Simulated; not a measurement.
## Collinear magnetic orders of EuSi3Rh

A self-consistent run ends on one state, which hangs on the start. Several orders of EuSi3Rh are therefore started and their energies compared.

Main program and level: unnamed code; PBEsol with U = 6 eV on Eu f; plane-wave spin-polarised DFT, collinear, default PAW files, self-consistent single point.

Most raw output is cut from this account.

**1. Starting point**

The structure is tetragonal, space group I4mm (No. 107). The conventional cell has a = 4.211 Å, b = 4.211 Å, c = 9.885 Å, α = 90.00°, β = 90.00°, γ = 90.00°. Nearest to Eu lie 12 Si at 3.10 to 3.33 Å and 5 Rh at 3.34 to 3.44 Å. Nearest to Si lie 1 Rh at 2.38 Å and 4 Si at 2.58 Å and 4 Eu at 3.10 Å. Nearest to Si lie 2 Rh at 2.36 Å and 6 Si at 2.58 to 2.98 Å and 4 Eu at 3.17 to 3.33 Å. Nearest to Rh lie 5 Si at 2.36 to 2.38 Å and 5 Eu at 3.34 to 3.44 Å. Farther neighbours are not listed.

**2. Run 1 (ferro +)**

The density is converged from the given moments; the state reached depends on that start.

All moments start parallel, the simplest order.

input.yaml reads:

```yaml
crystal:
  lattice:
    - [-2.10541279, 2.10541279, 4.94247854]
    - [2.10541279, -2.10541279, 4.94247854]
    - [2.10541279, 2.10541279, -4.94247854]
  atoms:
    - { symbol: Eu, position: [0.00259522, 0.00259522, 0.0], spin: 7.0 }
    - { symbol: Si, position: [0.41406473, 0.41406473, 0.0] }
    - { symbol: Si, position: [0.26334815, 0.76334815, 0.5] }
    - { symbol: Si, position: [0.76334815, 0.26334815, 0.5] }
    - { symbol: Rh, position: [0.65464475, 0.65464475, 0.0] }
magnetization:
  spin_polarized: true
kpoints:
  mp_grid: { grid: [12, 12, 12] }
hamiltonian:
  xc: pbesol
  hubbard: { sites: [{ species: Eu, l: f, u_eff: 6.0 }] }
scf:
  occupations: { method: fermi_dirac, width: 0.05 }
  lower_state_search: "off"
checkpoint:
  write: ground.run
  compress: false
  write_wavefunctions: false
  write_every: 100000
```

The run is started by

```bash
dft run input.yaml --threads 4 --pin off --max-ram 8192MiB --backend cpu --events-out ev --progress --plain --runs-dir out
```

Wall time 50 s (4 threads of Intel Xeon Platinum 8175M at 2.50GHz (Skylake/Cascade Lake), shared host); peak memory 1.1 GiB.

Site moment by atom:

```tsv
atom	site moment (μB)
Eu1	6.83
Si2	-0.01
Si3	-0.02
Si4	-0.02
Rh5	-0.02
```

The run ends ferromagnetic, with moments up to 6.83 μB.

**3. Order 2, typed as antiferro q=(0,0,1/2) +−**

Wavevectors q are in fractions of the reciprocal vectors of the first cell as typed.

Opposed moments come next; the k mesh has the same density, so that energies compare.

This order needs a doubled cell of 10 atoms.

input.yaml, the sections that differ from step 2:

```yaml
crystal:
  lattice:
    - [-2.10541279, 2.10541279, 4.94247854]
    - [2.10541279, -2.10541279, 4.94247854]
    - [4.21082558, 4.21082558, -9.88495708]
  atoms:
    - { symbol: Eu, position: [0.00259522, 0.00259522, 0.0], spin: 7.0 }
    - { symbol: Eu, position: [0.00259522, 0.00259522, 0.5], spin: -7.0 }
    - { symbol: Si, position: [0.41406473, 0.41406473, 0.0] }
    - { symbol: Si, position: [0.41406473, 0.41406473, 0.5] }
    - { symbol: Si, position: [0.26334815, 0.76334815, 0.25] }
    - { symbol: Si, position: [0.26334815, 0.76334815, 0.75] }
    - { symbol: Si, position: [0.76334815, 0.26334815, 0.25] }
    - { symbol: Si, position: [0.76334815, 0.26334815, 0.75] }
    - { symbol: Rh, position: [0.65464475, 0.65464475, 0.0] }
    - { symbol: Rh, position: [0.65464475, 0.65464475, 0.5] }
kpoints:
  mp_grid: { grid: [12, 12, 6] }
# magnetization, hamiltonian, scf, checkpoint: as in step 2
```

The job ended after 68 s (4 threads; peak memory 2.6 GiB).

Site moment by atom:

```tsv
atom	site moment (μB)
Eu1	6.84
Eu2	-6.84
Si3	0.00
Si4	0.00
Si5	0.00
Si6	0.00
Si7	0.00
Si8	0.00
Rh9	-0.01
Rh10	0.01
```

The run ends antiferromagnetic, with moments up to 6.84 μB, 0.184 meV an atom below the first run in free energy.

**4. Order 3, typed as antiferro q=(1/2,1/2,1/2) +−**

This order needs a doubled cell of 10 atoms.

This run holds the same structure in another cell (a 5.770 → 11.540 Å, b 5.770 → 9.885 Å, c 11.540 → 4.211 Å, α 137.2 → 90.0°, β 137.2 → 68.6°, γ 62.1 → 31.1°).

input.yaml, the sections that differ from step 3:

```yaml
crystal:
  lattice:
    - [-4.21082558, 4.21082558, 9.88495708]
    - [0.0, 0.0, 9.88495708]
    - [0.0, 4.21082558, 0.0]
  atoms:
    - { symbol: Eu, position: [0.0, 0.00259522, 0.0], spin: 7.0 }
    - { symbol: Eu, position: [0.5, 0.00259522, 0.0], spin: -7.0 }
    - { symbol: Si, position: [0.0, 0.41406473, 0.0] }
    - { symbol: Si, position: [0.5, 0.41406473, 0.0] }
    - { symbol: Si, position: [0.5, 0.76334815, 0.5] }
    - { symbol: Si, position: [0.0, 0.76334815, 0.5] }
    - { symbol: Si, position: [0.0, 0.26334815, 0.5] }
    - { symbol: Si, position: [0.5, 0.26334815, 0.5] }
    - { symbol: Rh, position: [0.0, 0.65464475, 0.0] }
    - { symbol: Rh, position: [0.5, 0.65464475, 0.0] }
kpoints:
  mp_grid: { grid: [6, 12, 12] }
# magnetization, hamiltonian, scf, checkpoint: as in step 3
```

Elapsed: 51 s, on 4 threads; peak memory 1.9 GiB.

Site moment by atom:

```tsv
atom	site moment (μB)
Eu1	6.83
Eu2	-6.83
Si3	0.01
Si4	-0.01
Si5	0.01
Si6	-0.01
Si7	0.01
Si8	-0.01
Rh9	0.00
Rh10	0.00
```

The run ends antiferromagnetic, with moments up to 6.83 μB, 0.852 meV an atom below the first run in free energy.

**5. Start 4: antiferro q=(0,1/2,0) +−**

This order needs a doubled cell of 10 atoms.

This run holds the same structure in another cell (a 11.540 → 5.770 Å, b 9.885 → 11.540 Å, c 4.211 → 5.770 Å, α 90.0 → 137.2°, β 68.6 → 137.2°, γ 31.1 → 62.1°).

input.yaml, the sections that differ from step 4:

```yaml
crystal:
  lattice:
    - [-2.10541279, 2.10541279, 4.94247854]
    - [4.21082558, -4.21082558, 9.88495708]
    - [2.10541279, 2.10541279, -4.94247854]
  atoms:
    - { symbol: Eu, position: [0.00259522, 0.00129761, 0.0], spin: 7.0 }
    - { symbol: Eu, position: [0.00259522, 0.50129761, 0.0], spin: -7.0 }
    - { symbol: Si, position: [0.41406473, 0.207032365, 0.0] }
    - { symbol: Si, position: [0.41406473, 0.707032365, 0.0] }
    - { symbol: Si, position: [0.26334815, 0.381674075, 0.5] }
    - { symbol: Si, position: [0.26334815, 0.881674075, 0.5] }
    - { symbol: Si, position: [0.76334815, 0.131674075, 0.5] }
    - { symbol: Si, position: [0.76334815, 0.631674075, 0.5] }
    - { symbol: Rh, position: [0.65464475, 0.327322375, 0.0] }
    - { symbol: Rh, position: [0.65464475, 0.827322375, 0.0] }
kpoints:
  mp_grid: { grid: [12, 6, 12] }
# magnetization, hamiltonian, scf, checkpoint: as in step 4
```

Run time: 1.8 min. Hardware: 4 threads; peak memory 3.8 GiB; 7.2 min of CPU time.

The run ends antiferromagnetic, with moments up to 6.83 μB.

**6. Ranking**

Lowest of the starts tried; no proof of the ground state. Ranking, by row:

```tsv
typed order	final state	order kept	energy over the lowest (meV an atom)	energy (meV a magnetic atom)	largest moment (μB)	net moment (μB a cell)	atoms
antiferro q=(1/2,1/2,1/2) +-	antiferromagnetic	yes	0	0	6.834	0	10
antiferro q=(0,0,1/2) +-	antiferromagnetic	yes	0.667	3.336	6.838	0	10
antiferro q=(0,1/2,0) +-	antiferromagnetic	yes	0.817	4.083	6.834	0	10
ferro +	ferromagnetic	yes	0.852	4.258	6.828	6.934	5
```

**7. Summary of results**

| Quantity | Value |
| --- | --- |
| lowest state found | antiferromagnetic (typed antiferro q=(1/2,1/2,1/2) +−) |
| largest site moment in that state | 6.83 μB |
| net moment a cell in that state | 0 μB |
| next state | antiferromagnetic, 3.34 meV a magnetic atom higher |

Of the runs that finished, the antiferromagnetic state from the start «antiferro q=(1/2,1/2,1/2) +−» lies lowest, with moments up to 6.83 μB, 3.3 meV a magnetic atom below the next, another antiferromagnetic state. The moments on Eu change by no more than 1 % between the orders, so they keep their size.

Caveats: Only free energies at a smearing of 0.05 eV are compared; with states at the Fermi level the differences shift at zero width. Only the starts of this study were tried; further patterns, canted and longer-period orders are not in the ranking. The cell is a computed entry of a database, at its computed volume; whether it is the phase that this substance takes at low temperature was not checked, so the results belong to this structure alone. The program's own search for lower states was off in the run that this rests on. The 4f shell is half filled, so it carries no orbital moment to first order.

[Logs and program files are shortened in this print: banners, set-up blocks, solver, clock and traceback lines can be left out without a mark of their own.]

[Logs are printed without paths, hosts, clocks, repeated set-up lines and the standing remarks that a program may print on its own settings, such as how far it seeks lower states.]

[Hosts, paths, dates, database ids (printed as entryN), source tags and the programs' standing remarks are cut or masked in the printed files.]

[Where a cell is said to come from a database of computed structures, the database is the Materials Project.]
